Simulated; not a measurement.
# V_F in MgF2 (P4_2/mnm), charge 0, part 2 of 2

One charge state (0) of a vacancy in MgF2 (P4_2/mnm), run in a cell of 72 host atoms with 1 F taken out.

Plane-wave PAW DFT, PBEsol; relaxation and single points of a defect supercell.

So far: Set-up; Relaxation, PBEsol.

## (3) Single point on the relaxed structure

Level of this step: plane-wave PAW DFT, PBEsol; single point of a neutral defect supercell on the structure relaxed with PBEsol; PAW set soft_1.

The relaxed structure is kept and the sampling changed to a 2×2×2 shifted mesh. This run also reports how far each state near the gap is spread, and the spin density at the nuclei.

The sampling is now a 2×2×2 shifted mesh.

Input file q0_M1.point/input.yaml:

```yaml
crystal:
  checkpoint: "../q0_M1.relax.run"
  host: checkpoint
basis:
  ecutwfc: 420
  xc_grid: 2
hamiltonian:
  xc: pbesol
  pseudopotentials: { kind: paw, paw: { folder: soft_1 }, xc_functional: pbe }
kpoints:
  mp_grid: { grid: [2, 2, 2], shift: [0.5, 0.5, 0.5] }
magnetization:
  spin_polarized: true
  initial_magnetization: 1
  spin_locking: { lock_magnetization: hard }
scf:
  occupations: { method: fermi_dirac, width: 0.01 }
  max_iter: 80
output:
  forces: true
  eigenvalues: true
  charged_corrections:
    epsilon: [2.03, 2.03, 2.06]
    static_epsilon: [5.73, 5.73, 4.84]
    defect_position: [0.401731, 0.598269, 0.5]
  eigenstates: { localisation: true }
  populations: true
  efg: {}
checkpoint:
  read: "../q0_M1.relax.run"
  write: "../q0_M1.point.run"
  compress: false
  write_wavefunctions: false
  write_every: 100000
```

On the command line:

```sh
$ dft run input.yaml --threads 4 --pin off --max-ram 7536MiB --backend cpu --events-out ev --progress --plain --runs-dir out
```

Numbers of over 12 decimals in the logs are rounded to 6 here.

What it wrote:

```text
[...]
crystal.checkpoint: the structure is that of <dir>, a `relax` run, at its step 4: its result, under pbesol at a charge of 0 e; 71 atoms read, 0 with a starting moment; crystal.structure_sha256 for this input is
[...]
Crystal: 71 atoms, lattice volume = 864.666 Å³
Basis set: ecut = 420 eV, 16959 PW (Γ), exchange–correlation on 128×128×128 points (8 copies of the dense FFT grid, shifted against one another)
Bands: 356, of which v1, the nominal top of the filled ones, is band 285 counted from 1 (284 counted from 0)
Symmetry: 1 space group operations
[...]
k-points: 4 of 8 (time reversal used)
[...]
Stability of the state it starts from, as read at its close in the collinear treatment: not read negative (Ritz values of 1 − χ₀K, real part plus size of imaginary part, from 1.0 to 1.2, by its mixing steps under no symmetry); [...]
Starting moments: Σ|m| = 1 μB on 71 of 71 sites; this step starts from the density that it was given
[...]
iter 1 solved again at ethr=4.34e-8 eV; its pass at ethr=3.10e-3 eV (dr2=2.47e-4 eV) is discarded
[...]
SCF iter   5: F=-83624.696056 eV  HF=-83624.696056 eV  |F-HF|=5.53e-10  |Δ(HF+E_count)|=   5.52e-9  Δρ=2.59e-7 (↑2.46e-7 ↓2.59e-7)  dr2=1.52e-9  dr2_m=4.97e-11  M=1.000 μB ∫|m|=1.012 μB  ethr=2.94e-12  ⟨swp⟩=3.0  Hψ=6168  notcnv=0
SCF 1 converged in 5 iterations: F = -83624.696056 eV  dr2 = 1.52e-9
[...]
SCF converged after 5 iterations
Magnetization: 1.0000 μB (285.0000 up, 284.0000 down)
Absolute magnetization: 1.0100 μB (∫|ρ↑−ρ↓|, with the PAW one-centre terms)
[...]
Per-site moments (μB) at R_I (Å): [(0.000514189, 0.845016), (7.454572661935682e-5, 0.843843), (0.000439276, 0.846242), [... 68 left out ...]
Free energy (F): -83624.696056 eV
[...]
Internal energy: -83624.696056 eV  (E = F + TS)
E sigma→0 (E₀):  -83624.696056 eV
Fermi energy:    7.053634 (↑ 7.437610, ↓ 4.426534) eV
[...]
--- Forces (eV/Å), atoms counted from 1 ---
  atom   1  Mg     0.00208380     0.00177271     0.00126775
  atom   2  Mg    -0.00069345     0.00027797     0.00007730
  [... 12 atoms left out ...]
  atom  15  F     -0.00194381     0.00036410     0.00071453
  [... 9 atoms left out ...]
  atom  25  Mg    -0.00361473     0.00461353    -0.00260639
  [... 1 atom left out ...]
  atom  27  F     -0.00107322    -0.00404809     0.00531015
  atom  28  F      0.00403190    -0.00051166     0.00439790
  [... 3 atoms left out ...]
  atom  32  F      0.00031456    -0.00381611    -0.00416835
  [... 1 atom left out ...]
  atom  34  F      0.00436040     0.00042013    -0.00447429
  [... 12 atoms left out ...]
  atom  47  F      0.00688502    -0.00667318     0.00035817
  [... 13 atoms left out ...]
  atom  61  Mg    -0.00032393    -0.00006341     0.00220792
  [... 5 atoms left out ...]
  atom  67  Mg     0.00133606    -0.00017884    -0.00138790
  [... 2 atoms left out ...]
  atom  70  F     -0.00119482    -0.00007953     0.00079318
  [... 1 atom left out ...]
  max |Σ_I F_I| component: 4.15e-6 eV/Å
--- PAW observables at the nuclei: V_zz in 10²¹ V/m², potentials from the cell's mean, atoms counted from 1 ---
  [... 28 lines on atoms farther from the defect left out ...]
  atom  15  F  V_zz =    -5.433670   η = 0.3462   by run symmetry: allowed
            electrostatic potential = -734.657669 V   contact ρ = 3115.296993 e/Å³   contact ρ_s (e/Å³): all electrons +0.357109, valence +0.383503
  [... 18 lines on atoms farther from the defect left out ...]
  atom  25  Mg V_zz =    -0.935318   η = 0.4865   by run symmetry: allowed
[...]
atom  27  F  V_zz =    -5.322346   η = 0.3144   by run symmetry: allowed
[...]
atom  28  F  V_zz =    -5.322812   η = 0.3139   by run symmetry: allowed
[...]
atom  32  F  V_zz =    -5.322505   η = 0.3143   by run symmetry: allowed
[...]
atom  34  F  V_zz =    -5.321638   η = 0.3145   by run symmetry: allowed
[...]
atom  47  F  V_zz =    -5.885082   η = 0.3629   by run symmetry: allowed
[...]
atom  61  Mg V_zz =    +0.917520   η = 0.3751   by run symmetry: allowed
[...]
atom  67  Mg V_zz =    +0.914617   η = 0.3721   by run symmetry: allowed
[...]
atom  70  F  V_zz =    -5.433762   η = 0.3454   by run symmetry: allowed
[...]
--- Band table (eV; the first three rows and the last of 8) ---
[...]
[... further k-points left out ...]
--- Löwdin populations: 71 sites ---
  site symbol       q [e]    m [muB]
     0     Mg      8.3450     0.0015
     1     Mg      8.3441     0.0005
  [... 12 atoms left out ...]
    14      F      7.7766     0.0084
  [... 9 atoms left out ...]
    24     Mg      8.4930     0.1795
  [... 1 atom left out ...]
    26      F      7.7761     0.0081
    27      F      7.7761     0.0081
  [... 3 atoms left out ...]
    31      F      7.7761     0.0081
  [... 1 atom left out ...]
    33      F      7.7761     0.0081
  [... 12 atoms left out ...]
    46      F      7.7763     0.0174
  [... 13 atoms left out ...]
    60     Mg      8.5007     0.1868
  [... 5 atoms left out ...]
    66     Mg      8.5011     0.1872
  [... 2 atoms left out ...]
    69      F      7.7766     0.0084
  [... 1 atom left out ...]
  spilling = 0.004922 (of n_electrons = 569.000000)
```

Wall time 6.7 min (4 threads of AMD EPYC 7571, shared host); peak memory 5.6 GiB; 24 min of CPU time.

Under PBEsol at a 2×2×2 shifted mesh the largest force component on this structure is 0.01 eV/Å.

States next to the filling edge at the first k-point, on the run's own zero (eigenstates.tsv). The participation number counts the atoms that a state is spread over, of 71; bands count from 0.

| spin | band | energy (eV) | occupation | participation | largest share on | share |
| --- | --- | --- | --- | --- | --- | --- |
| down | 278 | 0.965 | 1.00 | 29.1 | F65 | 0.08 |
| down | 279 | 0.972 | 1.00 | 31.5 | F63 | 0.06 |
| down | 280 | 1.018 | 1.00 | 28.0 | F71 | 0.07 |
| down | 281 | 1.030 | 1.00 | 33.0 | F69 | 0.05 |
| down | 282 | 1.046 | 1.00 | 35.9 | F45 | 0.05 |
| down | 283 | 1.211 | 1.00 | 45.4 | F71 | 0.03 |
| down | 284 | 7.640 | 0.00 | 19.4 | Mg67 | 0.12 |
| down | 285 | 8.654 | 0.00 | 52.4 | Mg67 | 0.05 |
| down | 286 | 9.288 | 0.00 | 57.3 | Mg25 | 0.04 |
| down | 287 | 9.362 | 0.00 | 56.7 | F22 | 0.03 |
| down | 288 | 9.910 | 0.00 | 49.6 | F6 | 0.04 |
| up | 279 | 0.969 | 1.00 | 30.7 | F17 | 0.06 |
| up | 280 | 1.014 | 1.00 | 27.3 | F71 | 0.07 |
| up | 281 | 1.026 | 1.00 | 32.3 | F69 | 0.05 |
| up | 282 | 1.042 | 1.00 | 35.4 | F45 | 0.05 |
| up | 283 | 1.207 | 1.00 | 45.1 | F71 | 0.03 |
| up | 284 | 6.466 | 1.00 | 8.7 | Mg67 | 0.19 |
| up | 285 | 8.420 | 0.00 | 68.0 | F39 | 0.02 |
| up | 286 | 9.216 | 0.00 | 51.6 | Mg25 | 0.06 |
| up | 287 | 9.285 | 0.00 | 52.3 | F22 | 0.04 |
| up | 288 | 9.792 | 0.00 | 49.6 | F6 | 0.04 |
| up | 289 | 10.207 | 0.00 | 48.4 | Mg61 | 0.05 |

Under PBEsol at the first k-point of a 2×2×2 shifted mesh, the highest filled state is spin up, spread over 9 of 71 atoms, and the lowest empty one, 1.17 eV above it, is spin down, spread over 19 of 71 atoms.

Valence electrons by atom (Löwdin), nearest atoms first, with the excess over far atoms of the same element, which can also hold differences between inequivalent host sites (the log counts sites from 0):

| atom | distance from the centre (Å) | electrons | excess |
| --- | --- | --- | --- |
| Mg67 | 2.12 | 8.501 | 0.157 |
| Mg61 | 2.13 | 8.501 | 0.156 |
| Mg25 | 2.16 | 8.493 | 0.149 |
| F47 | 2.63 | 7.776 | 0.002 |
| F32 | 2.92 | 7.776 | 0.002 |
| F34 | 2.92 | 7.776 | 0.002 |
| F27 | 2.92 | 7.776 | 0.002 |
| F28 | 2.93 | 7.776 | 0.002 |

The atoms' spheres hold 0.18 of the 1 μB, none over 0.02 μB.

Contact couplings A = (2/3) μ0 ge μB gN μN ρs / (2S h), for each element's most abundant magnetic isotope:

| atom | isotope | distance from the centre (Å) | contact spin density (e/Å³) | A (MHz) |
| --- | --- | --- | --- | --- |
| F47 | 19F | 2.63 | 0.710 | 442.8 |
| F15 | 19F | 2.93 | 0.357 | 222.7 |
| F70 | 19F | 2.93 | 0.357 | 222.6 |
| F64 | 19F | 2.93 | 0.357 | 222.4 |
| F9 | 19F | 2.93 | 0.357 | 222.3 |
| F32 | 19F | 2.92 | 0.322 | 200.6 |
| F34 | 19F | 2.92 | 0.322 | 200.6 |
| F27 | 19F | 2.92 | 0.322 | 200.6 |
| F28 | 19F | 2.93 | 0.322 | 200.5 |
| F33 | 19F | 3.17 | 0.242 | 151.2 |

From the caveats of place-levels on the PBEsol run of this state at a 2×2×2 shifted mesh, each cut to its opening words:

- charge 0 (1 μB): its displacements don't fall off away from the defect: farther atoms stand 0.012 Å off the host's places
- charge 0 (1 μB): flagged: stability check not made

## (4) Summary of results

| Property | Result |
| --- | --- |
| charge | 0 |
| total moment | 1.00 μB, locked in the input |
| energy gained in the first finished relaxation of this state as set up | 0.73 eV, from the randomly displaced start |
| largest displacement from the ideal sites | 0.10 Å |
| atoms nearest to the centre | Mg 2.12, Mg 2.13, Mg 2.16, F 2.63, F 2.92, F 2.92, F 2.92, F 2.93, F 2.93, F 2.93, F 2.93, F 2.93 Å |
| highest filled state at the first k-point | spin up, spread over 9 of 71 atoms |
| lowest empty state at the first k-point | 1.17 eV above it, spin down, spread over 19 of 71 atoms |
| largest contact hyperfine coupling | 443 MHz (19F, F47) |

What this shows: At charge 0 the cell relaxes by 0.73 eV from its start (a figure that depends in part on that start) in its first finished relaxation; after the last one (PBEsol) atoms stand up to 0.10 Å from the ideal sites; at the first k-point the highest filled state is spread over 9 of 71 atoms and the lowest empty one lies 1.17 eV above it. place-levels (PBEsol) holds charge 0 at 1 μB, and puts (+1/0) at 5.30 eV and (0/−1) at 6.13 eV above the valence top, with a gap of 6.33 eV. The energy fell by 0.732 eV from the randomly displaced start; against the sites as typed, Mg25 ends farthest off, by 0.10 Å, once the mean shift is taken out. Limits: PBEsol makes the gap too small and tends to spread out bound carriers.

[Logs are printed without paths, hosts, clocks, repeated set-up lines and the standing remarks that a program may print on its own settings, such as how far it seeks lower states.]

[Hosts, paths, dates, database ids (printed as entryN), source tags and the programs' standing remarks are cut or masked in the printed files.]

[A defect's name tells the site on which it was built; relaxed atoms can leave that site.]

[For some hosts the program warned that the k-mesh of the response run may be too coarse for force constants and the static dielectric constant; such warnings are not shown here.]
